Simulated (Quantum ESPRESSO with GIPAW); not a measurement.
# MgH12Br2O6: from the crystal structure to its NMR spectrum, part 2 of 2

Wanted: NMR shieldings for each site of MgH12Br2O6.

Quantum ESPRESSO with GIPAW; PBEsol.

So far. Step 2 (Ground state): It converged in 30 cycles to an estimated accuracy of 3e-11 Ry, on 10 irreducible k-points.

**3. Magnetic response**

Level of this step: DFT, PBEsol, plane-wave PAW (pslibrary 1.0.0 recipes), scalar-relativistic, GIPAW shieldings (Quantum ESPRESSO with GIPAW).

The job finds the current that a weak uniform field induces (applied as a long wave, q_gipaw) and the field that this current makes at each nucleus. On atoms with p or d valence electrons much of the paramagnetic part arises close to the nucleus, where the PAW partial waves rebuild the true states. pawproj makes the reconstruction use the PAW data sets' own projectors.

Contents of nmr.in:

```
&inputgipaw
  job = 'nmr'
  prefix = 'x'
  tmp_dir = './tmp/'
  restart_mode = 'from_scratch'
  verbosity = 'low'
  q_gipaw = 0.01
  spline_ps = .true.
  conv_threshold = 1.0d-11
  use_nmr_macroscopic_shape = .false.
  pawproj(1) = .true.
  pawproj(2) = .true.
  pawproj(3) = .true.
  pawproj(4) = .true.
/
```

Started as:

```console
$ mpirun -np 4 gipaw.x -in nmr.in > nmr.out
```

What it wrote:

```text
[banner, memory and clock lines left out]
[a note of our patched build left out]

     Parallelizing q-star over 1 images

     IMPORTANT: XC functional enforced from input :
     Exchange-correlation= PBESOL
                           (   1   4  10   8   0   0   0)
     Any further DFT definition will be discarded
     Please, verify this is what you really want

     In Br.pbesol-dn-kjpaw_psl.1.0.0-gipaw.UPF the largest augmentation function (projectors 1 and 2, L = 0) is 11.3 times
     as large as its charge; the limit is 4.5
     Functions over the limit replaced by smooth ones with the moment of the charge, as in the saved run: 1

     Check: negative core charge=   -0.000005
[...]
projs nearly linearly dependent: l=0  n1,n2= 1, 2  s=  0.99970544
[...]
alpha_pv=    144.5909 eV

     spline_ps is .false., expect some extrapolation errors

     q-space interpolation up to    78.00 Rydberg

     GIPAW job: nmr
     NMR macroscopic correction: no
[...]
Computing the magnetic susceptibility     isolve=0    ethr=  0.1000E-10
     Starting from scratch
     k-point #    1 of    10      pool #  1    cpu time:       1.9
[...]
End of magnetic susceptibility calculation

     f-sum rule (1st term):
           -70.0068         -0.0000          0.0500
             0.0000        -69.8693          0.0000
             0.0500         -0.0000        -69.9538

     f-sum rule (2nd term):
            -1.1249          0.0000         -0.0499
             0.0000         -1.2575          0.0000
            -0.0499          0.0000         -1.1699

     f-sum rule (should be   -71.1175):
           -71.1317         -0.0000          0.0001
             0.0000        -71.1268          0.0000
             0.0001         -0.0000        -71.1236

[... susceptibilities left out ...]
     Contributions to the NMR chemical shifts: -------------------------------

     Macroscopic shape contribution in ppm:                    0.00
             0.0000          0.0000          0.0000
             0.0000          0.0000          0.0000
             0.0000          0.0000          0.0000

     Core contribution in ppm:

     Atom  1  Br  pos: (  0.270504 -0.000000  0.369593)  core sigma:        2720.15
     Atom  2  Br  pos: (  1.294668 -0.000000  0.598724)  core sigma:        2720.15
     Atom  3  Mg  pos: (  0.813493  0.000000  0.000000)  core sigma:         412.20
     Atom  4  O   pos: (  0.825550 -0.229254  0.756400)  core sigma:         270.50
     Atom  5  O   pos: (  0.825550  0.229254  0.756400)  core sigma:         270.50
     Atom  6  O   pos: (  0.739621  0.229254  0.211917)  core sigma:         270.50
     Atom  7  O   pos: (  0.739621 -0.229254  0.211917)  core sigma:         270.50
     Atom  8  O   pos: (  0.447721  0.000000  0.870562)  core sigma:         270.50
     Atom  9  O   pos: (  1.117450 -0.000000  0.097756)  core sigma:         270.50
     Atom 10  H   pos: (  0.395754  0.000000  0.002327)  core sigma:           0.00
     Atom 11  H   pos: (  1.169418 -0.000000  0.965991)  core sigma:           0.00
     Atom 12  H   pos: (  0.947520 -0.227740  0.667477)  core sigma:           0.00
     Atom 13  H   pos: (  0.947520  0.227740  0.667477)  core sigma:           0.00
     Atom 14  H   pos: (  0.617652  0.227740  0.300841)  core sigma:           0.00
     Atom 15  H   pos: (  0.617652 -0.227740  0.300841)  core sigma:           0.00
     Atom 16  H   pos: (  0.729954 -0.336706  0.705345)  core sigma:           0.00
     Atom 17  H   pos: (  0.729954  0.336706  0.705345)  core sigma:           0.00
     Atom 18  H   pos: (  0.835217  0.336706  0.262973)  core sigma:           0.00
     Atom 19  H   pos: (  0.835217 -0.336706  0.262973)  core sigma:           0.00
     Atom 20  H   pos: (  0.390330  0.000000  0.729857)  core sigma:           0.00
     Atom 21  H   pos: (  1.174842 -0.000000  0.238461)  core sigma:           0.00

     Bare contribution in ppm:

     Atom  1  Br  pos: (  0.270504 -0.000000  0.369593)  bare sigma:         105.71
[...]
Atom  2  Br  pos: (  1.294668 -0.000000  0.598724)  bare sigma:         105.71
[...]
Atom  3  Mg  pos: (  0.813493  0.000000  0.000000)  bare sigma:          95.28
[...]
Atom  4  O   pos: (  0.825550 -0.229254  0.756400)  bare sigma:          70.84
[...]
Atom  5  O   pos: (  0.825550  0.229254  0.756400)  bare sigma:          70.84
[...]
Atom  6  O   pos: (  0.739621  0.229254  0.211917)  bare sigma:          70.84
[...]
Atom  7  O   pos: (  0.739621 -0.229254  0.211917)  bare sigma:          70.84
[...]
Atom  8  O   pos: (  0.447721  0.000000  0.870562)  bare sigma:          72.38
[...]
Atom  9  O   pos: (  1.117450 -0.000000  0.097756)  bare sigma:          72.38
[...]
Atom 10  H   pos: (  0.395754  0.000000  0.002327)  bare sigma:          17.32
[...]
Atom 11  H   pos: (  1.169418 -0.000000  0.965991)  bare sigma:          17.32
[...]
Atom 12  H   pos: (  0.947520 -0.227740  0.667477)  bare sigma:          18.11
[...]
Atom  2  Br  pos: (  1.294668 -0.000000  0.598724)  para_lq sigma:        -546.50
[...]
Atom  3  Mg  pos: (  0.813493  0.000000  0.000000)  para_lq sigma:        -361.84
[...]
Atom  4  O   pos: (  0.825550 -0.229254  0.756400)  para_lq sigma:        -202.64
[...]
Atom  5  O   pos: (  0.825550  0.229254  0.756400)  para_lq sigma:        -202.64
[...]
Atom  6  O   pos: (  0.739621  0.229254  0.211917)  para_lq sigma:        -202.64
[...]
Atom  7  O   pos: (  0.739621 -0.229254  0.211917)  para_lq sigma:        -202.64
[...]
Atom  8  O   pos: (  0.447721  0.000000  0.870562)  para_lq sigma:        -202.62
[...]
Atom  9  O   pos: (  1.117450 -0.000000  0.097756)  para_lq sigma:        -202.62
[...]
Atom 10  H   pos: (  0.395754  0.000000  0.002327)  para_lq sigma:           0.00
[...]
Atom 11  H   pos: (  1.169418 -0.000000  0.965991)  para_lq sigma:           0.00
[...]
Atom 12  H   pos: (  0.947520 -0.227740  0.667477)  para_lq sigma:           0.00
[...]
Atom 13  H   pos: (  0.947520  0.227740  0.667477)  para_lq sigma:           0.00
[...]
Atom 14  H   pos: (  0.617652  0.227740  0.300841)  para_lq sigma:           0.00
[...]
Atom 15  H   pos: (  0.617652 -0.227740  0.300841)  para_lq sigma:           0.00
[...]
Atom 16  H   pos: (  0.729954 -0.336706  0.705345)  para_lq sigma:           0.00
[...]
Atom 17  H   pos: (  0.729954  0.336706  0.705345)  para_lq sigma:           0.00
[...]
Atom 18  H   pos: (  0.835217  0.336706  0.262973)  para_lq sigma:           0.00
[...]
Atom 19  H   pos: (  0.835217 -0.336706  0.262973)  para_lq sigma:           0.00
[...]
Atom 20  H   pos: (  0.390330  0.000000  0.729857)  para_lq sigma:           0.00
[...]
Atom 21  H   pos: (  1.174842 -0.000000  0.238461)  para_lq sigma:           0.00
[...]
Total NMR chemical shifts in ppm: ---------------------------------------
     (adopting the Simpson convention for anisotropy and asymmetry)-----------

     Atom  1  Br  pos: (  0.270504 -0.000000  0.369593)  Total sigma:        2636.89
          2672.3155          0.0000        -18.2850
             0.0000       2630.3576          0.0000
           -21.3900         -0.0000       2608.0073

     Br      1    anisotropy:     61.57    eta:    0.6816
[...]
Atom  2  Br  pos: (  1.294668 -0.000000  0.598724)  Total sigma:        2636.89
[... its tensor is left out ...]
     Atom  3  Mg  pos: (  0.813493  0.000000  0.000000)  Total sigma:         558.03
           557.2939          0.0000          0.5699
            -0.0000        558.9329         -0.0000
             1.7250          0.0000        557.8701

     Mg      3    anisotropy:     -2.45    eta:    0.1028
[...]
Atom  4  O   pos: (  0.825550 -0.229254  0.756400)  Total sigma:         249.25
           269.0598         29.6695         -7.2900
            30.6632        248.1000         12.1700
            -6.4036         12.8169        230.6008

     O       4    anisotropy:     61.96    eta:    0.6913
[...]
Atom  5  O   pos: (  0.825550  0.229254  0.756400)  Total sigma:         249.25
[... its tensor is left out ...]
     Atom  6  O   pos: (  0.739621  0.229254  0.211917)  Total sigma:         249.25
[... its tensor is left out ...]
     Atom  7  O   pos: (  0.739621 -0.229254  0.211917)  Total sigma:         249.25
[... its tensor is left out ...]
     Atom  8  O   pos: (  0.447721  0.000000  0.870562)  Total sigma:         254.55
           242.9901         -0.0000         -9.1327
            -0.0000        220.9417         -0.0000
            -4.9499          0.0000        299.7052

     O       8    anisotropy:     69.03    eta:    0.4604
[...]
Atom  9  O   pos: (  1.117450 -0.000000  0.097756)  Total sigma:         254.55
[... its tensor is left out ...]
     Atom 10  H   pos: (  0.395754  0.000000  0.002327)  Total sigma:          18.29
            19.8235         -0.0000        -11.5468
             0.0000          7.8900          0.0000
            -9.8578          0.0000         27.1655

     H      10    anisotropy:     24.77    eta:    0.2598
[...]
Atom 11  H   pos: (  1.169418 -0.000000  0.965991)  Total sigma:          18.29
[... its tensor is left out ...]
     Atom 12  H   pos: (  0.947520 -0.227740  0.667477)  Total sigma:          19.09
            26.8593          3.9911         -8.4111
             2.9430         13.6940          1.9292
            -9.6721          1.2159         16.7071

     H      12    anisotropy:     19.99    eta:    0.4875
[...]
Atom 13  H   pos: (  0.947520  0.227740  0.667477)  Total sigma:          19.09
[... its tensor is left out ...]
     Atom 14  H   pos: (  0.617652  0.227740  0.300841)  Total sigma:          19.09
[... its tensor is left out ...]
     Atom 15  H   pos: (  0.617652 -0.227740  0.300841)  Total sigma:          19.09
[... its tensor is left out ...]
     Atom 16  H   pos: (  0.729954 -0.336706  0.705345)  Total sigma:          17.05
            20.8033         12.8712          3.5999
            13.9734         20.4490          6.9833
             4.9565          7.9627          9.8940

     H      16    anisotropy:     29.39    eta:    0.2256
[...]
Atom 17  H   pos: (  0.729954  0.336706  0.705345)  Total sigma:          17.05
[... its tensor is left out ...]
     Atom 18  H   pos: (  0.835217  0.336706  0.262973)  Total sigma:          17.05
[... its tensor is left out ...]
     Atom 19  H   pos: (  0.835217 -0.336706  0.262973)  Total sigma:          17.05
[... its tensor is left out ...]
     Atom 20  H   pos: (  0.390330  0.000000  0.729857)  Total sigma:          17.53
            11.7389          0.0000          9.2110
            -0.0000          7.5889         -0.0000
             7.4179         -0.0000         33.2716

     H      20    anisotropy:     27.86    eta:    0.0707
[...]
Atom 21  H   pos: (  1.174842 -0.000000  0.238461)  Total sigma:          17.53
[... its tensor is left out ...]
```

It took 24 min on 4 MPI ranks of Arm Neoverse V1, shared host; peak memory 0.99 GiB.

The f-sum rule is met to 0.014 of 71.1 (0.02 %). Converged shieldings require that this miss be small, but a small miss does not prove them. This build smooths some augmentation functions of the files as it reads them, which, it says, moves results; by how much was not measured here.

From the symmetric part of each tensor, with principal values σ11 ≤ σ22 ≤ σ33: σ_iso is their mean, the span is σ33 − σ11 and the skew 3(σ_iso − σ22)/span. (gipaw.x prints an anisotropy in another convention.)

```
site  atom no.  atoms in cell  σ_iso (ppm)  span (ppm)   skew
  Br         1              2         2637          76   0.26
  Mg         3              1        558.0         2.5  -0.87
O(1)         4              4        249.3        76.2   0.25
O(2)         8              2        254.5        79.6   0.47
H(1)        10              2        18.29       26.92   0.68
H(2)        12              4        19.09       23.24   0.44
H(3)        16              4        17.05       31.60   0.72
H(4)        20              2        17.53       28.52   0.91
```

The macroscopic shape term is switched off. For a spherical sample the valence susceptibility of this run would add about 8 ppm to every site, a rough estimate, since the susceptibility converges slowly and lacks part of the PAW terms. Differences within the crystal don't depend on it, but shieldings of different compounds can't be compared to better than a few ppm without it.

In this run the largest span is that of O(2) (site symmetry m), with principal values 220.9, 242.1 and 300.6 ppm.

17O, 25Mg and 81Br also have a quadrupolar coupling here. It is not given: on PAW files the efg job of this gipaw.x leaves out the augmentation charge of neighbouring atoms and can miss by tens of per cent.

**4. From shieldings to shifts**

Spectra are read against a reference compound, and shifts rise as shieldings fall. A slope other than one corrects for the functional's tendency to overstate or understate differences of shielding. For ¹H and ⁷Li, with little paramagnetic shielding, slope and scatter come mostly from geometry, vibration and the shape term.

Shifts follow from reference lines fitted to measured solids with this functional and these files. 1H: δ = (29.71 − σ) / 1.204, zero at TMS, fitted to 11 measured values, from Ca(BH4)2, Ca(OH)2, CsH2PO4, LiBH4, LiH, MgH2, NaH, NaOH and NH4H2PO4, with a scatter of 0.61 ppm r.m.s., with σ taken with the shape term of a sphere (7.5 ppm here). Kinds of site that fitted badly were split off after the misses were seen, so the scatter is that of the points kept.

Covalently bonded atoms count as neighbours within 1.18 times the sum of their radii. Otherwise a cation's neighbours lie within 1.2 times its shortest bond (1.3 for large cations, each anion's radius taken off where they differ), and an anion's are the cations that count it.

```
site  atom no.  atoms in cell         surroundings     bonds (Å)  δ_iso (ppm)
  Br         1              2    no near neighbour             -            -
  Mg         3              1                 MgO6  2.07 to 2.08            -
O(1)         4              4  water; 3 neighbours  0.98 to 2.08            -
O(2)         8              2  water; 3 neighbours  0.98 to 2.07            -
H(1)        10              2           bound to O         0.984         3.25
H(2)        12              4           bound to O         0.981         2.59
H(3)        16              4           bound to O         0.991         4.28
H(4)        20              2           bound to O         0.987         3.88
```

The 2 O sites spread over 5.3 ppm in shielding, from O(1) (least shielded) to O(2). The 4 H sites spread over 2.04 ppm in shielding, from H(3) (least shielded) to H(2).

Simulated spectrum: 1H MAS at 100 kHz, 9.4 T (400.2 MHz), lines broadened by 0.5 ppm; rigid lattice, with dipolar and J couplings left out. Lines over 1.5 % of the strongest (ppm: area): 4.28: 1.00, 3.88: 0.50, 3.25: 0.50, 2.59: 1.00.

At this broadening the 4 sites give 3 resolved isotropic lines.

**5. What the settings change**

Each row names what was changed: another functional shows how far the paramagnetic term hangs on the exchange-correlation form.

Changes of σ_iso (ppm) against the run above (PBEsol, cutoffs 65 and 390 Ry, mesh 3×3×3, 1.8 h). Times are CPU times of pw.x and gipaw.x together, on 4 MPI ranks of Arm Neoverse V1, shared host; on a shared host they are rough.

```
run  CPU time  f-sum miss     Br    Mg  O(1)  O(2)   H(1)   H(2)   H(3)
LDA     1.6 h       0.016  -44.6  -8.8  -4.7  -4.2  -0.37  -0.38  -0.33
```

**6. Results**

```
1H shift                          : 4.28, 3.88, 3.25, 2.59 ppm
17O shielding without shape term  : 249.3, 254.5 ppm
25Mg shielding without shape term : 558.0 ppm
81Br shielding without shape term : 2637 ppm
```

In words: 1H has 4 sites, in the ratio 2:1:1:2: H(3) (bound to O) at a shift of 4.28, H(4) (bound to O) at a shift of 3.88, H(1) (bound to O) at a shift of 3.25 and H(2) (bound to O) at a shift of 2.59 ppm. The closest two lie 0.40 ppm apart, less than the scatter of the reference line; errors within one crystal cancel in part, but their order is not certain. A finer mesh and a higher cutoff were not carried through on these files. The largest change with the functional is 44.6 ppm in absolute shielding; part of that drops out once each functional has its own reference line. Hydrogen's values are less sure: spans of ¹H carry errors of some ppm on PAW files, the bulk susceptibility matters on its narrow scale, and it is treated as a fixed classical nucleus at 0 K. Groups such as H2O often reorient fast at room temperature, which averages anisotropies and couplings that this rigid-lattice calculation keeps whole. This build of gipaw.x prints that it is not audited and that its numbers are no references by themselves. It also reports spline_ps as false although the input sets it; why was not traced.

[Banner, clock, file and message-heading lines were taken out of the pw.x and gipaw.x logs.]

[Logs are printed without paths, hosts, clocks, repeated set-up lines and the standing remarks that a program may print on its own settings, such as how far it seeks lower states.]

[Hosts, paths, dates, database ids (printed as entryN), source tags and the programs' standing remarks are cut or masked in the printed files.]

[Where no reference line passes its bar on scatter, no shift is given, so a measured shift of this compound may stand uncompared.]

[This study's Quantum ESPRESSO runs used a patched development version (8.0dev).]
